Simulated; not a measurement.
## ZrO2 (P4_2/nmc): band gap by G0W0 on PBE

Wanted: the gap of ZrO2 (P4_2/nmc) with a many-body correction, and the time that it takes.

Calculated with an electronic-structure code; PBE, then G0W0 on it, plane waves, PAW.

Report form: the programs' logs are mostly left out.

In doubt: masses and optical values from hybrid runs of this build are listed as unsure (in some of the runs), which bears on the screening that GW takes from such a start.

## (1) The structure

The structure is tetragonal, space group P4_2/nmc (No. 137). Conventional cell: a = 3.596 Å, b = 3.596 Å, c = 5.177 Å, α = 90.00°, β = 90.00°, γ = 90.00°. Zr has 8 O at 2.08 to 2.37 Å nearest. Nearest to O lie 4 Zr at 2.08 to 2.37 Å. Farther neighbours and most contacts between anions are not listed.

The cell and positions come from the Crystallography Open Database and are kept as given unless a step says otherwise. This is not the form that ZrO2 usually takes at ambient conditions.

## (2) The PBE band structure

Levels along a band path and on the mesh show where this functional puts the band edges.

This step: DFT, PBE, plane waves, PAW; PAW set soft_1.

Input file input.yaml:

```yaml
crystal:
  lattice:
    - [3.5961, 0.0, 0.0]
    - [0.0, 3.5961, 0.0]
    - [0.0, 0.0, 5.177]
  atoms:
    - { symbol: Zr, position: [0.0, 0.0, 0.0] }
    - { symbol: Zr, position: [0.5, 0.5, 0.5] }
    - { symbol: O, position: [0.0, 0.5, 0.203] }
    - { symbol: O, position: [0.0, 0.5, 0.703] }
    - { symbol: O, position: [0.5, 0.0, 0.297] }
    - { symbol: O, position: [0.5, 0.0, 0.797] }
kpoints:
  mp_grid: { grid: [6, 6, 4] }
  band_path:
    path:
      - [[0.0, 0.0, 0.0], [0.0, 0.5, 0.0], [0.5, 0.5, 0.0], [0.0, 0.0, 0.0], [0.0, 0.0, 0.5], [0.0, 0.5, 0.5], [0.5, 0.5, 0.5], [0.0, 0.0, 0.5]]
      - [[0.0, 0.5, 0.0], [0.0, 0.5, 0.5]]
      - [[0.5, 0.5, 0.0], [0.5, 0.5, 0.5]]
    npoints: 10
hamiltonian:
  xc: pbe
  pseudopotentials: { kind: paw, paw: { folder: soft_1 } }
scf:
  occupations: { method: fermi_dirac, width: 0.02 }
  n_extra_bands: 6
output:
  eigenvalues: true
  forces: true
  stress: true
  write_density: true
  write_potential: true
  elf: true
  volumetric_format: npy
```

Run with:

```
> dft run input.yaml --threads 3 --pin off --max-ram 92160MiB --backend cuda --events-out ev --progress --plain --runs-dir out --devices 1 --max-vram 13GiB
```

Wall time 8.2 s (1 × NVIDIA H100 80GB HBM3 (shared by 6 runs) with 3 threads of AMD EPYC 7R13 (Zen 3), shared host); peak memory 0.93 GiB; 6.9 s of CPU time.

This step gave:

```yaml
pressure: 5.241 GPa
filled_bands: 24
gap: 4.019 eV
valence_top_at: k = (0.200, 0.200, 0.000)
conduction_bottom_at: Γ
least_direct_gap: 4.135 eV
```

Over mesh and path the gap is 4.019 eV, from k = (0.200, 0.200, 0.000) to k = Γ. The least direct gap found is 4.135 eV, at k = Γ. On the 6×6×4 mesh alone the same run gives 4.034 eV, so that mesh misses an edge of PBE: 4.034 − 4.019 = +0.015 eV. The pressure in this cell is 5 GPa; the cell is kept.

Electronic bands along the path, in eV, zero at the top of the highest nominally filled band:

```
    point  band 21  band 22  band 23  band 24  band 25  band 26  band 27  band 28
        Γ    -0.54    -0.12    -0.12    -0.12     4.02     4.54     5.13     5.27
  halfway    -1.04    -0.71    -0.21    -0.03     4.71     4.81     4.83     5.33
        X    -1.44    -1.44    -0.11    -0.11     4.44     4.44     5.38     5.38
  halfway    -0.71    -0.71    -0.32    -0.32     4.89     4.89     5.19     5.19
        M    -0.86    -0.86    -0.29    -0.29     5.13     5.13     5.33     5.33
  halfway    -0.97    -0.23    -0.20    -0.01     4.82     5.08     5.14     5.19
        Γ    -0.54    -0.12    -0.12    -0.12     4.02     4.54     5.13     5.27
  halfway    -0.82    -0.82    -0.07    -0.07     4.18     4.77     5.05     5.20
        Z    -0.50    -0.50    -0.03    -0.03     4.59     4.59     5.16     5.16
  halfway    -1.24    -0.85    -0.75    -0.43     4.55     4.81     5.01     5.20
        R    -1.28    -1.28    -0.90    -0.90     4.56     4.56     4.82     4.82
  halfway    -0.98    -0.98    -0.75    -0.75     4.92     4.92     5.16     5.16
        A    -1.39    -1.39    -0.04    -0.04     5.17     5.17     5.58     5.58
  halfway    -1.32    -1.32    -0.44    -0.44     4.73     4.73     5.34     5.34
        Z    -0.50    -0.50    -0.03    -0.03     4.59     4.59     5.16     5.16
jump to X    -1.44    -1.44    -0.11    -0.11     4.44     4.44     5.38     5.38
  halfway    -1.64    -1.64    -0.48    -0.48     4.51     4.51     5.10     5.10
        R    -1.28    -1.28    -0.90    -0.90     4.56     4.56     4.82     4.82
jump to M    -0.86    -0.86    -0.29    -0.29     5.13     5.13     5.33     5.33
  halfway    -1.16    -1.16    -0.13    -0.13     5.15     5.15     5.46     5.46
        A    -1.39    -1.39    -0.04    -0.04     5.17     5.17     5.58     5.58
```

ELF in the ac plane at fractional y = 0.000, with atoms of Zr and O within 0.2 Å of it. It is the smooth field of the valence electrons, not physical close to the nuclei.

Values, 20 rows by 14 columns, each cell a mean:
```
0.37 0.59 0.74 0.51 0.25 0.43 0.65 0.69 0.62 0.38 0.26 0.60 0.73 0.54
0.73 0.75 0.65 0.35 0.40 0.71 0.79 0.79 0.79 0.67 0.34 0.42 0.68 0.75
0.73 0.63 0.39 0.27 0.61 0.80 0.71 0.61 0.74 0.80 0.52 0.26 0.44 0.67
0.30 0.21 0.13 0.35 0.75 0.78 0.54 0.33 0.60 0.80 0.68 0.26 0.14 0.24
0.04 0.05 0.10 0.42 0.76 0.79 0.64 0.51 0.68 0.80 0.70 0.32 0.08 0.04
0.02 0.03 0.10 0.37 0.69 0.79 0.79 0.77 0.80 0.79 0.63 0.29 0.08 0.03
0.02 0.03 0.07 0.23 0.49 0.67 0.76 0.78 0.75 0.65 0.43 0.17 0.06 0.03
0.02 0.02 0.04 0.09 0.19 0.30 0.38 0.41 0.37 0.28 0.16 0.07 0.03 0.02
0.01 0.02 0.03 0.05 0.07 0.10 0.11 0.12 0.11 0.09 0.07 0.04 0.02 0.02
0.01 0.02 0.03 0.08 0.14 0.19 0.23 0.25 0.23 0.19 0.12 0.06 0.03 0.02
0.01 0.03 0.09 0.26 0.46 0.60 0.67 0.69 0.66 0.58 0.42 0.21 0.08 0.02
0.02 0.05 0.17 0.44 0.67 0.77 0.79 0.78 0.79 0.76 0.63 0.37 0.14 0.04
0.02 0.06 0.22 0.55 0.75 0.79 0.69 0.61 0.72 0.79 0.72 0.47 0.18 0.05
0.02 0.05 0.20 0.56 0.78 0.77 0.53 0.33 0.58 0.78 0.75 0.47 0.16 0.04
0.04 0.05 0.12 0.45 0.77 0.80 0.64 0.51 0.68 0.81 0.72 0.35 0.10 0.04
0.22 0.17 0.11 0.25 0.63 0.81 0.80 0.77 0.81 0.80 0.54 0.19 0.12 0.18
0.65 0.59 0.39 0.18 0.32 0.62 0.76 0.78 0.75 0.58 0.25 0.21 0.44 0.61
0.76 0.80 0.76 0.41 0.14 0.23 0.37 0.41 0.35 0.20 0.16 0.51 0.78 0.80
0.47 0.68 0.82 0.61 0.17 0.08 0.11 0.12 0.10 0.08 0.25 0.70 0.81 0.63
0.14 0.47 0.77 0.64 0.20 0.13 0.21 0.24 0.19 0.12 0.28 0.71 0.74 0.38
```
Columns run along a (3.6 Å), rows up along c (5.2 Å). Atoms in or near the plane, at fractional coordinates: Zr at (0.00, 0.00), O at (0.50, 0.30), O at (0.50, 0.80).

Electrostatic potential energy in the ac plane at fractional y = 0.000, with atoms of Zr and O within 0.2 Å of it. With pseudopotentials it is smooth inside the atoms' cores, unlike the true potential.

Ten even steps from '_' (-46 eV) to '@' (16 eV), each cell a mean:
```
____..==##%%@@%%@@%%##--____
__..::**%%##**++**%%##++::__
::--++##%%++--::--**%%##++--
**##%%%%##==::..::++%%%%####
%%%%@@@@%%++--::--++@@@@@@%%
@@@@@@@@@@##++==++##@@@@@@@@
@@@@@@@@@@@@%%%%%%@@@@@@@@@@
@@@@@@@@@@@@@@@@@@@@@@@@@@@@
@@@@@@@@@@@@@@@@@@@@@@@@@@@@
@@@@@@@@@@@@@@@@@@@@@@@@@@@@
@@@@@@@@@@@@@@%%@@@@@@@@@@@@
@@@@@@@@@@%%**++**%%@@@@@@@@
@@@@@@@@%%++--::--**@@@@@@@@
@@@@@@@@%%==::..::++%%@@@@@@
%%%%@@@@%%++--::--++@@@@@@%%
####%%@@@@##====++##@@%%%%##
--==**%%@@@@%%%%%%@@%%##**==
__..--**%%@@@@@@@@@@%%++::..
____..==##@@@@@@@@%%##--..__
______--##@@@@@@@@%%**--____
```
Columns run along a (3.6 Å; values clipped at the 3rd and 97th percentile), rows up along c (5.2 Å). Atoms in or near the plane, at fractional coordinates: Zr at (0.00, 0.00), O at (0.50, 0.30), O at (0.50, 0.80).

## (3) G0W0 on the 6×6×4 mesh

G0W0 replaces the xc potential by a self-energy built once from the orbitals of the start. Levels are corrected in the window of bands that the input names, at points of the mesh.

This step: G0W0 on PBE, plane waves, PAW; PAW set soft_1.

input.yaml, the sections that differ from step 2:

```yaml
kpoints:
  mp_grid: { grid: [6, 6, 4] }
scf:
  occupations: { method: fixed }
gw:
  n_empty_bands: 530
  ecut_chi: 230.0
  qp_bands: [v2, c2]
  qp_kpoints: band_edges
  screening: { model: contour_deformation }
# crystal, hamiltonian: as in step 2
# output: removed
```

It took 1.9 min on 1 × NVIDIA H100 80GB HBM3 (shared by 6 runs) with 3 threads; peak memory 2.6 GiB.

This step gave:

* bands summed: 554
* RPA ε∞ on this mesh (eigenvalues): 4.927, 5.489, 5.489
* plane waves in the screening matrix: 521
* q-points in the mesh: 144
* G0W0 gap over the corrected points: 5.593 eV
* k of the valence top: 0.1667, 0.1667, 0
* k of the conduction bottom: 0, 0, 0
* starting gap on the mesh: 4.034 eV
* Z at the valence top: 0.7546
* Z at the conduction bottom: 0.8028
* least direct G0W0 gap over the corrected points: 5.701 eV

Over 25 of 30 irreducible mesh points the G0W0 gap is 5.593 eV, from k = (0.167, 0.167, 0.000) to k = Γ. The PBE gap of this run on the mesh is 4.034 eV. The two states that bound the G0W0 gap lie that far apart at the start, so the correction of the gap is 5.593 − 4.034 = +1.559 eV.

Labels follow the order of the start: v1 is the top filled band, c1 the lowest empty one; levels that stay degenerate share a row, the window can cut a multiplet, doubted levels are not marked in this list, bands outside the window were not corrected, and the list may be a part of the corrected levels. The levels before and after the correction (eV, zero at the valence-band top of each column):

|  | conduction bottom | valence top |
| --- | --- | --- |
| Kohn-Sham | 4.03 | 0.00 |
| G0W0 | 5.59 | 0.00 |

```
                        level  occupation  energy (eV)
Kohn-Sham                Γ v2           2       -0.102
Kohn-Sham                Γ v1           2       -0.101
Kohn-Sham                Γ c1           0        4.034
Kohn-Sham                Γ c2           0        4.555
Kohn-Sham  (0.167 0.167 0) v2           2       -0.120
Kohn-Sham  (0.167 0.167 0) v1           2        0.000
Kohn-Sham  (0.167 0.167 0) c1           0        4.665
Kohn-Sham  (0.167 0.167 0) c2           0        4.902
     G0W0                Γ v2           2       -0.113
     G0W0                Γ v1           2       -0.108
     G0W0                Γ c1           0        5.593
     G0W0                Γ c2           0        6.032
     G0W0  (0.167 0.167 0) v2           2       -0.129
     G0W0  (0.167 0.167 0) v1           2        0.000
     G0W0  (0.167 0.167 0) c1           0        6.263
     G0W0  (0.167 0.167 0) c2           0        6.447
```

The parts of the quasiparticle energy for the two states that bound the G0W0 gap, in eV on the run's own scale (QP = start + Σx + Σc − Vxc, with Σc at the quasiparticle energy):

```csv
edge,k,band,start,Σx,Σc,Vxc,Z,QP
valence top,"(0.167, 0.167, 0.000)",24,11.254,−26.442,4.350,−21.341,0.755,10.503
conduction bottom,Γ,25,15.287,−10.597,−5.545,−16.950,0.803,16.096
```

## (4) Spin-orbit coupling

This run has two-component orbitals with spin-orbit coupling.

This step: DFT, PBE with spin-orbit coupling, plane waves, PAW; PAW set soft_1.

Input file input.yaml:

```yaml
crystal:
  lattice:
    - [3.5961, 0.0, 0.0]
    - [0.0, 3.5961, 0.0]
    - [0.0, 0.0, 5.177]
  atoms:
    - { symbol: Zr, position: [0.0, 0.0, 0.0] }
    - { symbol: Zr, position: [0.5, 0.5, 0.5] }
    - { symbol: O, position: [0.0, 0.5, 0.203] }
    - { symbol: O, position: [0.0, 0.5, 0.703] }
    - { symbol: O, position: [0.5, 0.0, 0.297] }
    - { symbol: O, position: [0.5, 0.0, 0.797] }
kpoints:
  mp_grid: { grid: [6, 6, 4] }
  band_path:
    path:
      - [0.0, 0.0, 0.0]
      - [0.0, 0.5, 0.0]
      - [0.5, 0.5, 0.0]
      - [0.0, 0.0, 0.5]
      - [0.0, 0.5, 0.5]
      - [0.5, 0.5, 0.5]
      - [0.2, 0.2, 0.0]
    npoints: 1
hamiltonian:
  xc: pbe
  pseudopotentials: { kind: paw_fr, paw: { folder: soft_1 } }
scf:
  occupations: { method: fixed }
  n_extra_bands: 12
magnetization:
  noncollinear: true
  spin_orbit: true
output:
  eigenvalues: true
  forces: true
  stress: true
```

It took 20 s on 1 × NVIDIA H100 80GB HBM3 (shared by 6 runs) with 3 threads; peak memory 0.92 GiB.

This step gave:

```
pressure             : 5.231 GPa
gap                  : 4.018 eV
valence top at       : k = (0.200, 0.200, 0.000)
conduction bottom at : Γ
least direct gap     : 4.120 eV
```

Over mesh and listed points the gap is 4.018 eV, from k = (0.200, 0.200, 0.000) to k = Γ. The least direct gap found is 4.120 eV, at k = Γ. On the 6×6×4 mesh alone the same run gives 4.033 eV, so that mesh misses an edge of PBE+SOC: 4.033 − 4.018 = +0.015 eV. The pressure in this cell is 5 GPa; the cell is kept. PBE+SOC against PBE: 4.018 − 4.019 = −0.001 eV, with the same mesh, set of files (read in its fully relativistic form for the spin-orbit run) and cutoff, and both edges at the same k points. The spin-orbit run sees mesh and listed points alone, so its gap is an upper bound: the coupling can move an edge off these points, and the change over the zone, its sign included where it is small, is not known.

## (5) Side by side

Each gap is the least one over the points named; times are wall times on shared hosts, not benchmarks. A G0W0 time includes the run's own self-consistent start. Runs with listed points see these and the mesh alone, so an edge that moves elsewhere is missed. Rows marked * are further runs, not shown as steps, whose inputs differ from the G0W0 step on the same start in the columns given; solver thresholds can differ too.

```csv
level,mesh,"files, cutoff","bands summed, screening",points,gap (eV),valence top,conduction bottom,least direct gap (eV),time
PBE,6×6×4,"soft_1 PAW, 420 eV",-,mesh and path,4.019,"(0.200, 0.200, 0.000)",Γ,4.135,8.2 s
PBE+SOC,6×6×4,"soft_1 PAW, 420 eV",-,mesh and listed points,4.018,"(0.200, 0.200, 0.000)",Γ,4.120,20 s
G0W0@PBE*,6×6×4,"soft_1 PAW, 420 eV","111, 69 eV",25 of 30 irreducible mesh points,5.464,"(-0.500, -0.500, -0.500)",Γ,5.583,39 s
G0W0@PBE*,6×6×4,"soft_1 PAW, 420 eV","270, 138 eV",25 of 30 irreducible mesh points,5.503,"(0.167, 0.167, 0.000)",Γ,5.614,44 s
G0W0@PBE,6×6×4,"soft_1 PAW, 420 eV","554, 230 eV",25 of 30 irreducible mesh points,5.593,"(0.167, 0.167, 0.000)",Γ,5.701,1.9 min
G0W0@PBE*,4×4×2,"soft_1 PAW, 420 eV","270, 138 eV",11 of 12 irreducible mesh points,5.491,"(-0.500, -0.500, -0.500)",Γ,5.611,17 s
G0W0@PBE*,6×6×4,"soft_1 PAW, 420 eV","270, 138 eV, plasmon pole",25 of 30 irreducible mesh points,5.472,"(0.167, 0.167, 0.000)",Γ,5.587,64 s
```

## (6) Outcome

| Property | Result |
| --- | --- |
| PBE gap over mesh and path | 4.019 eV, from k = (0.200, 0.200, 0.000) to k = Γ |
| G0W0@PBE gap over 25 of 30 irreducible mesh points | 5.593 eV, from k = (0.167, 0.167, 0.000) to k = Γ |
| PBE+SOC gap over mesh and listed points | 4.018 eV |
| GW settings | 6×6×4 mesh, 530 empty bands, screening to 230 eV, PAW set soft_1 files |
| known limits | finite bands, screening cutoff and k mesh; no spin-orbit coupling in G0W0 |

In words: Over 25 of 30 irreducible mesh points the G0W0 gap is 5.593 eV, from k = (0.167, 0.167, 0.000) to k = Γ. The PBE gap of this run on the mesh is 4.034 eV. The two states that bound the G0W0 gap lie that far apart at the start, so the correction of the gap is 5.593 − 4.034 = +1.559 eV. The valence state moves by 10.503 − 11.254 = −0.751 eV and the conduction state by 16.096 − 15.287 = +0.809 eV, on the run's own scale; how far single levels stand from their limit in bands is not shown. Over mesh and path, PBE puts the valence top at k = (0.200, 0.200, 0.000), where no G0W0 correction was computed. The G0W0 gap over the whole zone is therefore not known from this run; at its settings it can only be equal to or under the 5.593 eV found, and no correction is carried over from another point. For the start itself the gap is 4.019 eV over mesh and path and 4.034 eV on the mesh of the G0W0 run. From 111 bands and 69 eV to 554 bands and 230 eV the gap moves by 5.593 − 5.464 = +0.129 eV (rung by rung 5.464, 5.503, 5.593 eV); bands and screening cutoff rise together, so their parts are not told apart. The states that bound the gap change along the series, so no limit is drawn and it is not known. With the 4×4×2 mesh in place of the 6×6×4 mesh and all else as in the G0W0@PBE row with 270 bands, the gap differs by 5.491 − 5.503 = −0.012 eV, and that of the start by 4.026 − 4.034 = −0.008 eV; an edge lies at another k point, so this need not be the shift of one pair of states. With the plasmon pole model in place of the contour deformation model and all else as in the G0W0@PBE row with 270 bands, the gap differs by 5.472 − 5.503 = −0.031 eV. G0W0 on other starts in this series, not shown as steps and not all at these settings: 6.100 eV on HSE06 (6×6×4, soft_1 PAW, 270 bands, 138 eV) and 6.323 eV on PBE0 (6×6×4, soft_1 PAW, 270 bands, 138 eV). PBE+SOC against PBE: 4.018 − 4.019 = −0.001 eV, with the same mesh, set of files (read in its fully relativistic form for the spin-orbit run) and cutoff, and both edges at the same k points. The spin-orbit run sees mesh and listed points alone, so its gap is an upper bound: the coupling can move an edge off these points, and the change over the zone, its sign included where it is small, is not known. What spin-orbit coupling does to the G0W0 levels was not computed, so no sum with the G0W0 gap is formed. The G0W0 runs are scalar-relativistic. G0W0@PBE runs of this series with other atomic data on the same mesh, not shown as steps, give 5.508 eV (hard PAW, 930 eV, 270 bands, screening to 138 eV; the table's row with the same empty bands and screening cutoff has 5.503 eV); where bands and cutoffs differ too, the part of the files is not isolated.

[Paths, hosts, dates, memory and timing lines, banners, echoed tables and standing remarks are left out of the program output.]

[Logs are printed without paths, hosts, clocks, repeated set-up lines and the standing remarks that a program may print on its own settings, such as how far it seeks lower states.]

[Runs of the session that timed out or met a known fault of the program may be left out.]

[Cells called generated may have been cut or substituted from an entry of the Crystallography Open Database or the Materials Project.]

[Hosts, paths, dates, database ids (printed as entryN), source tags and the programs' standing remarks are cut or masked in the printed files.]

[Where an RPA ε∞ is given, it is that of the G0W0 mesh and is not shown converged in it. Names of k-points follow the symmetry that the program found, which can be lower than the space group named. Band edges on a path are those of the sampled points; other points can move an edge, and change direct to indirect where valleys lie close.]

[Hybrid gaps are those of their k-mesh and are not shown converged in it.]
